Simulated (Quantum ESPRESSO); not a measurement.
# The (110) face of fcc Al (12-atom slab): surface electronic structure, part 7 of 8

How far below the vacuum do the levels of the (110) face of fcc Al (12-atom slab) lie, and where along the normal do they sit?

Measurements to set the runs against:
- Work function, clean Al(110): 4.28 eV (quoted literature experimental value). Quoted in “Microstructure, Corrosion and Mechanical Properties of TiC Particles/Al-5Mg Composite Fillers for Tungsten Arc Welding of 5083 Aluminum Alloy”, 2019, pmc:6766326.

Quantum ESPRESSO 7.5; DFT, PBEsol, plane waves, ultrasoft GBRV pseudopotentials, scalar-relativistic.

So far, work function, upper face (eV): step 5 (planar potential and vacuum level) 4.09.

### Step 8. Another try: self-consistent run

In this try the input is made faulty on purpose, to show what that does.

This step: DFT, PBEsol, plane waves, ultrasoft GBRV pseudopotentials, scalar-relativistic; changed: degauss = 0.1029 (Quantum ESPRESSO 7.5).

scf.in

```
&control
  calculation = 'scf'
  prefix = 'pes'
  outdir = './tmp'
  pseudo_dir = './pp'
  tprnfor = .true.
/
&system
  ibrav = 0
  nat = 12
  ntyp = 1
  ecutwfc = 40.0
  ecutrho = 200.0
  occupations = 'smearing'
  nbnd = 31
  smearing = 'fd'
  degauss = 0.1029
/
&electrons
  conv_thr = 7.2e-08
  mixing_beta = 0.3
  electron_maxstep = 60
  mixing_mode = 'local-TF'
/
ATOMIC_SPECIES
Al 26.9815 al_pbesol_v1.uspp.F.UPF
CELL_PARAMETERS angstrom
 4.049610080 0.000000000 0.000000000
 0.000000000 2.863507630 0.000000000
 0.000000000 0.000000000 31.749287250
ATOMIC_POSITIONS crystal
Al 1.000000000 0.000000000 0.745042160
Al 0.500000000 0.500000000 0.705048630
Al 1.000000000 0.000000000 0.657760840
Al 0.500000000 0.500000000 0.613607620
Al 1.000000000 0.000000000 0.567643410
Al 0.500000000 0.500000000 0.522547800
Al 1.000000000 0.000000000 0.477452200
Al 0.500000000 0.500000000 0.432356590
Al 1.000000000 0.000000000 0.386392380
Al 0.500000000 0.500000000 0.342239160
Al 1.000000000 0.000000000 0.294951370
Al 0.500000000 0.500000000 0.254957840
K_POINTS automatic
10 14 1 0 0 0
```

Run with:

```
OMP_NUM_THREADS=1 mpirun -n 4 pw.x -nk 4 -in scf.in > scf.out
```

What it wrote:

```text
[banner, memory and clock lines left out]
Program PWSCF v.7.5 starts

          URL

     Message from routine setup:
     using ibrav=0 with symmetry is DISCOURAGED, use correct ibrav instead

     G-vector sticks info

     bravais-lattice index     =            0
     lattice parameter (alat)  =       7.6527  a.u.
     unit-cell volume          =    2484.5179 (a.u.)^3
     number of atoms/cell      =           12
     number of atomic types    =            1
     number of electrons       =        36.00
     number of Kohn-Sham states=           31
     kinetic-energy cutoff     =      40.0000  Ry
     charge density cutoff     =     200.0000  Ry
     scf convergence threshold =      7.2E-08
     mixing beta               =       0.3000
     number of iterations used =            8  local-TF  mixing
     Exchange-correlation= SLA  PW   PSX  PSC
                           (   1   4  10   8   0   0   0)

     celldm(1)=   7.652654  celldm(2)=   0.000000  celldm(3)=   0.000000
     celldm(4)=   0.000000  celldm(5)=   0.000000  celldm(6)=   0.000000

     crystal axes: (cart. coord. in units of alat)
               a(1) = (   1.000000   0.000000   0.000000 )
               a(2) = (   0.000000   0.707107   0.000000 )
               a(3) = (   0.000000   0.000000   7.840085 )

     reciprocal axes: (cart. coord. in units 2 pi/alat)
               b(1) = (  1.000000  0.000000  0.000000 )
               b(2) = (  0.000000  1.414213  0.000000 )
               b(3) = (  0.000000  0.000000  0.127550 )

     PseudoPot. # 1 for Al read from file:
     ./pp/al_pbesol_v1.uspp.F.UPF
     Pseudo is Ultrasoft + core correction, Zval =  3.0
     Generated by new atomic code, or converted to UPF format
     Using radial grid of  893 points,  3 beta functions with:
                l(1) =   0
                l(2) =   1
                l(3) =   2
     Q(r) pseudized with  8 coefficients,  rinner =    0.900   0.900   0.900
                                                       0.900   0.900

     atomic species   valence    mass     pseudopotential
     Al                3.00    26.98150     Al( 1.00)

      8 Sym. Ops., with inversion, found ( 4 have fractional translation)

   Cartesian axes

     site n.     atom                  positions (alat units)
         1        Al     tau(   1) = (   1.0000000   0.0000000   5.8411939  )
         2        Al     tau(   2) = (   0.5000000   0.3535535   5.5276412  )
         3        Al     tau(   3) = (   1.0000000   0.0000000   5.1569009  )
         4        Al     tau(   4) = (   0.5000000   0.3535535   4.8107359  )
         5        Al     tau(   5) = (   1.0000000   0.0000000   4.4503726  )
         6        Al     tau(   6) = (   0.5000000   0.3535535   4.0968192  )
         7        Al     tau(   7) = (   1.0000000   0.0000000   3.7432658  )
         8        Al     tau(   8) = (   0.5000000   0.3535535   3.3897124  )
         9        Al     tau(   9) = (   1.0000000   0.0000000   3.0293491  )
        10        Al     tau(  10) = (   0.5000000   0.3535535   2.6831841  )
        11        Al     tau(  11) = (   1.0000000   0.0000000   2.3124438  )
        12        Al     tau(  12) = (   0.5000000   0.3535535   1.9988911  )

     number of k points=    48  Fermi-Dirac smearing, width (Ry)=  0.1029
                       cart. coord. in units 2pi/alat
        k(    1) = (   0.0000000   0.0000000   0.0000000), wk =   0.0142857
        k(    2) = (   0.0000000   0.1010152   0.0000000), wk =   0.0285714
        k(    3) = (   0.0000000   0.2020304   0.0000000), wk =   0.0285714
        k(    4) = (   0.0000000   0.3030457   0.0000000), wk =   0.0285714
        k(    5) = (   0.0000000   0.4040609   0.0000000), wk =   0.0285714
        k(    6) = (   0.0000000   0.5050761   0.0000000), wk =   0.0285714
        k(    7) = (   0.0000000   0.6060913   0.0000000), wk =   0.0285714
        k(    8) = (   0.0000000  -0.7071066   0.0000000), wk =   0.0142857
        k(    9) = (   0.1000000   0.0000000   0.0000000), wk =   0.0285714
        k(   10) = (   0.1000000   0.1010152   0.0000000), wk =   0.0571429
        k(   11) = (   0.1000000   0.2020304   0.0000000), wk =   0.0571429
        k(   12) = (   0.1000000   0.3030457   0.0000000), wk =   0.0571429
        k(   13) = (   0.1000000   0.4040609   0.0000000), wk =   0.0571429
        k(   14) = (   0.1000000   0.5050761   0.0000000), wk =   0.0571429
        k(   15) = (   0.1000000   0.6060913   0.0000000), wk =   0.0571429
        k(   16) = (   0.1000000  -0.7071066   0.0000000), wk =   0.0285714
[...]
k(   41) = (  -0.5000000   0.0000000   0.0000000), wk =   0.0142857
        k(   42) = (  -0.5000000   0.1010152   0.0000000), wk =   0.0285714
        k(   43) = (  -0.5000000   0.2020304   0.0000000), wk =   0.0285714
        k(   44) = (  -0.5000000   0.3030457   0.0000000), wk =   0.0285714
        k(   45) = (  -0.5000000   0.4040609   0.0000000), wk =   0.0285714
        k(   46) = (  -0.5000000   0.5050761   0.0000000), wk =   0.0285714
        k(   47) = (  -0.5000000   0.6060913   0.0000000), wk =   0.0285714
        k(   48) = (  -0.5000000  -0.7071066   0.0000000), wk =   0.0142857

     Dense  grid:   118405 G-vectors     FFT dimensions: (  36,  30, 288)

     Smooth grid:    84907 G-vectors     FFT dimensions: (  32,  24, 243)

     Initial potential from superposition of free atoms

     starting charge      35.9718, renormalised to      36.0000

     negative rho (up, down):  2.394E-04 0.000E+00
     Starting wfcs are   48 randomized atomic wfcs

     per-process dynamical memory:   149.2 Mb

     Self-consistent Calculation

     iteration #  1     ecut=    40.00 Ry     beta= 0.30
     Davidson diagonalization with overlap
     ethr =  1.00E-02,  avg # of iterations =  3.4

     negative rho (up, down):  2.582E-05 0.000E+00

     total energy              =     -81.04735331 Ry
     estimated scf accuracy    <       0.81868019 Ry

     iteration #  2     ecut=    40.00 Ry     beta= 0.30
     Davidson diagonalization with overlap
     ethr =  2.27E-03,  avg # of iterations =  2.9

     negative rho (up, down):  2.374E-05 0.000E+00

     total energy              =     -80.98044491 Ry
     estimated scf accuracy    <       0.55487160 Ry

     iteration #  3     ecut=    40.00 Ry     beta= 0.30
     Davidson diagonalization with overlap
     ethr =  1.54E-03,  avg # of iterations =  4.4

     total energy              =     -81.01672020 Ry
     estimated scf accuracy    <       0.02261456 Ry

     iteration #  4     ecut=    40.00 Ry     beta= 0.30
[...]
4.4004   5.5213   5.6485   5.7386   6.3997   6.5466   7.0537

          k = 0.0000 0.1010 0.0000 ( 10707 PWs)   bands (ev):

    -8.9769  -8.6490  -8.1100  -7.3217  -6.3383  -5.1007  -3.6887  -2.2361
    -0.8020  -0.7253  -0.5019  -0.0083   0.5384   0.7226   0.8289   0.8867
     1.4281   1.6338   2.0736   2.5715   2.8157   3.1917   4.0740   4.2360
     4.4764   5.4617   5.6785   5.7336   5.8093   6.3374   6.5498

          k = 0.0000 0.2020 0.0000 ( 10663 PWs)   bands (ev):

    -8.7010  -8.3736  -7.8356  -7.0485  -6.0668  -4.8313  -3.4224  -1.9745
    -0.5460  -0.4727  -0.2461   0.2472   0.7977   0.9778   1.0616   1.1449
     1.6787   1.8886   2.3005   2.7288   3.0702   3.3747   3.5577   4.1470
     4.3245   4.4909   4.6959   4.9519   5.4130   5.9822   5.9886

          k = 0.0000 0.3030 0.0000 ( 10633 PWs)   bands (ev):

    -8.2422  -7.9158  -7.3793  -6.5944  -5.6157  -4.3840  -2.9809  -1.5437
    -0.1194  -0.0686   0.1802   0.6730   1.1440   1.3305   1.4030   1.4637
     1.7808   1.9661   2.0366   2.3129   2.7532   2.9295   3.2331   3.4941
     3.6952   3.8337   4.4798   4.8898   4.9154   5.0858   5.7951

          k = 0.0000 0.4041 0.0000 ( 10591 PWs)   bands (ev):

    -7.6021  -7.2771  -6.7429  -5.9614  -4.9872  -3.7621  -2.3704  -0.9620
    -0.1546   0.1260   0.3666   0.4776   0.5422   0.7767   1.2688   1.7506
     1.9255   1.9979   2.2561   2.2851   2.5379   2.8664   2.9065   3.4480
     3.6272   4.0870   4.0920   4.5550   4.9962   5.5086   5.6081

          k = 0.0000 0.5051 0.0000 ( 10583 PWs)   bands (ev):

    -6.7829  -6.4598  -5.9289  -5.1524  -4.1858  -2.9734  -1.7895  -1.6291
[...]
3.6686   4.1886   4.6094   4.8471   5.0486   5.2572   6.0044

          k = 0.0000 0.6061 0.0000 ( 10535 PWs)   bands (ev):

[...]
4.4963   4.5632   4.5906   4.8675   4.9454   5.0758   5.3432

          k = 0.0000-0.7071 0.0000 ( 10546 PWs)   bands (ev):

[...]
4.7442   4.7442   4.7995   4.7995   5.0137   5.0137   5.1702

          k = 0.1000 0.0000 0.0000 ( 10697 PWs)   bands (ev):

[...]
4.6774   5.4733   5.6268   6.2009   6.5153   6.5695   6.9504

          k = 0.1000 0.1010 0.0000 ( 10697 PWs)   bands (ev):

[...]
4.7596   5.5047   5.6093   5.7620   6.2870   6.4244   6.6617

          k = 0.1000 0.2020 0.0000 ( 10679 PWs)   bands (ev):

[...]
4.3674   4.6178   5.0061   5.0774   5.4861   5.7911   6.1769

          k = 0.1000 0.3030 0.0000 ( 10644 PWs)   bands (ev):

[...]
3.9162   4.2916   4.3188   4.9173   5.4085   5.4124   5.4700

          k = 0.1000 0.4041 0.0000 ( 10600 PWs)   bands (ev):

[...]
3.9645   4.0951   4.4592   4.7998   5.1180   5.4802   5.9374

          k = 0.1000 0.5051 0.0000 ( 10574 PWs)   bands (ev):

[...]
4.1986   4.6472   4.7123   4.9808   5.0227   5.1815   5.3465

          k = 0.1000 0.6061 0.0000 ( 10546 PWs)   bands (ev):

[...]
4.0873   4.3369   4.7507   4.8215   5.0363   5.0458   5.1368

          k = 0.1000-0.7071 0.0000 ( 10536 PWs)   bands (ev):

[...]
3.7977   3.7977   4.6481   4.6481   5.2594   5.2594   5.8210

          k = 0.2000 0.0000 0.0000 ( 10665 PWs)   bands (ev):

[...]
k = 0.2000 0.1010 0.0000 ( 10642 PWs)   bands (ev):

[...]
k = 0.2000-0.7071 0.0000 ( 10546 PWs)   bands (ev):

[...]
k = 0.3000 0.6061 0.0000 ( 10566 PWs)   bands (ev):

[...]
k = 0.3000-0.7071 0.0000 ( 10566 PWs)   bands (ev):

[...]
k = 0.4000 0.0000 0.0000 ( 10640 PWs)   bands (ev):

[...]
k = 0.4000 0.1010 0.0000 ( 10623 PWs)   bands (ev):

[...]
k = 0.4000 0.2020 0.0000 ( 10623 PWs)   bands (ev):

[...]
k = 0.4000 0.3030 0.0000 ( 10634 PWs)   bands (ev):

[...]
k = 0.4000 0.4041 0.0000 ( 10633 PWs)   bands (ev):

[...]
k = 0.4000 0.5051 0.0000 ( 10611 PWs)   bands (ev):

[...]
k = 0.4000 0.6061 0.0000 ( 10570 PWs)   bands (ev):

[...]
k = 0.4000-0.7071 0.0000 ( 10554 PWs)   bands (ev):

[...]
k =-0.5000 0.0000 0.0000 ( 10656 PWs)   bands (ev):

[...]
7.7221   7.7221   8.6990   8.6990   8.7924   8.7924   9.4713

          k =-0.5000 0.1010 0.0000 ( 10628 PWs)   bands (ev):

[...]
7.5177   7.5177   7.9056   7.9056   8.3669   8.3669   8.6933

          k =-0.5000 0.2020 0.0000 ( 10614 PWs)   bands (ev):

[...]
5.9997   5.9997   6.7189   6.7189   7.0978   7.0978   7.4274

          k =-0.5000 0.3030 0.0000 ( 10648 PWs)   bands (ev):

[...]
4.7092   4.7092   5.5373   5.5373   5.9072   5.9072   6.4328

          k =-0.5000 0.4041 0.0000 ( 10646 PWs)   bands (ev):

[...]
3.7278   3.7278   4.6194   4.6194   4.8368   4.8368   5.8372

          k =-0.5000 0.5051 0.0000 ( 10620 PWs)   bands (ev):

[...]
-2.0170  -2.0170  -0.7981  -0.7981   0.3588   0.3588   0.4665   0.4665
     0.6669   0.6669   1.1322   1.1322   1.5874   1.5874   2.1694   2.1694
     3.0617   3.0617   3.8302   3.8302   4.3031   4.3031   5.2479

          k =-0.5000 0.6061 0.0000 ( 10558 PWs)   bands (ev):

    -3.6002  -3.6002  -3.2863  -3.2863  -2.7698  -2.7698  -2.0125  -2.0125
    -1.1166  -1.1166  -1.0825  -1.0825  -0.8024  -0.8024  -0.3152  -0.3152
     0.0987   0.0987   0.4300   0.4300   1.1068   1.1068   1.6943   1.6943
     2.8006   2.8006   3.2667   3.2667   4.0158   4.0158   4.6904

          k =-0.5000-0.7071 0.0000 ( 10520 PWs)   bands (ev):

    -2.5573  -2.5573  -2.3295  -2.3295  -2.2552  -2.2552  -2.0090  -2.0090
    -1.7594  -1.7594  -1.4815  -1.4815  -1.0345  -1.0345  -0.7084  -0.7084
    -0.1471  -0.1471   0.2281   0.2281   0.8891   0.8891   1.6749   1.6749
     2.7363   2.7363   2.9472   2.9472   4.1153   4.1153   4.3236

     the Fermi energy is     1.8397 ev

!    total energy              =     -81.01906965 Ry
     estimated scf accuracy    <       0.00000001 Ry
     smearing contrib. (-TS)   =      -2.19905218 Ry
     internal energy E=F+TS    =     -78.82001746 Ry

     The total energy is F=E-TS. E is the sum of the following terms:
     one-electron contribution =    -786.76808340 Ry
     hartree contribution      =     404.05720563 Ry
     xc contribution           =     -50.68486398 Ry
     ewald contribution        =     354.57572428 Ry

     convergence has been achieved in  17 iterations

     Forces acting on atoms (cartesian axes, Ry/au):

     atom    1 type  1   force =     0.00000000    0.00000000    0.01860463
     atom    2 type  1   force =     0.00000000    0.00000000   -0.00110431
     atom    3 type  1   force =     0.00000000    0.00000000   -0.00399702
     atom    4 type  1   force =     0.00000000    0.00000000   -0.00104310
     atom    5 type  1   force =     0.00000000    0.00000000    0.00080155
     atom    6 type  1   force =     0.00000000    0.00000000    0.00156490
     atom    7 type  1   force =     0.00000000    0.00000000   -0.00156490
     atom    8 type  1   force =     0.00000000    0.00000000   -0.00080155
     atom    9 type  1   force =     0.00000000    0.00000000    0.00104310
     atom   10 type  1   force =     0.00000000    0.00000000    0.00399702
     atom   11 type  1   force =     0.00000000    0.00000000    0.00110431
     atom   12 type  1   force =     0.00000000    0.00000000   -0.01860463

     Total force =     0.027111     Total SCF correction =     0.000192

     XML data file, charge density, pseudopotentials, collected wavefunctions

                                        0.00s GPU  (    1271 calls)
```

It took 2.5 min on 4 MPI ranks of Arm Neoverse V1, shared host; 10 min of CPU time.

Residual by cycle:

cycle, log10 residual and a bar from the least value:
```
        1        1.0 ##############################
        2        0.9 #############################
        4       -0.7 #######################
        5       -0.7 #######################
        7       -1.6 ####################
        8       -1.6 ####################
       10       -1.9 ###################
       11       -2.1 ##################
       13       -3.4 #############
       14       -4.6 ########
       16       -5.4 ######
       17       -6.9
```

The cycle converged. A setting was moved off its sound value on purpose, so this run is a test.

The fault put into the input: a smearing of electronvolts (degauss = 0.1029).

### Step 9. Another try: planar potential

pp.x writes the bare plus Hartree potential and average.x takes its planar mean, whose flat part in the vacuum is the vacuum level.

pp.in

```
&inputpp
  prefix = 'pes'
  outdir = './tmp'
  filplot = 'v.dat'
  plot_num = 11
/
```

average.in

```
1
v.dat
1.0
400
3
3.779
```

Run with:

```
OMP_NUM_THREADS=1 pp.x -in pp.in > pp.out
OMP_NUM_THREADS=1 average.x < average.in > average.out
```

What it wrote:

```text
[banner, memory and clock lines left out]
Program POST-PROC v.7.5 starts

          URL

     ./tmp/pes.save/

     IMPORTANT: XC functional enforced from input :
     Exchange-correlation= PBESOL
                           (   1   4  10   8   0   0   0)
     Any further DFT definition will be discarded
     Please, verify this is what you really want

     G-vector sticks info

     Calling punch_plot, plot_num =  11
     Writing data to file  v.dat
     Message from routine chdens:
     namelist plot not found or invalid, exiting
```

Elapsed: 1.7 s, on 1 MPI rank.

The run finished. A setting was moved off its sound value on purpose, so it serves as a test and not as the result.

The fault put into the input: a smearing of electronvolts (degauss = 0.1029).

(Part 7 of 8 ends here.)

[Logs are printed without paths, hosts, clocks, repeated set-up lines and the standing remarks that a program may print on its own settings, such as how far it seeks lower states.]

[Hosts, paths, dates, database ids (printed as entryN), source tags and the programs' standing remarks are cut or masked in the printed files.]

[Maps of the electrostatic potential energy from the unnamed code leave out the sawtooth potential of an applied field or a dipole correction, so their vacuum need not be flat; work functions include it.]
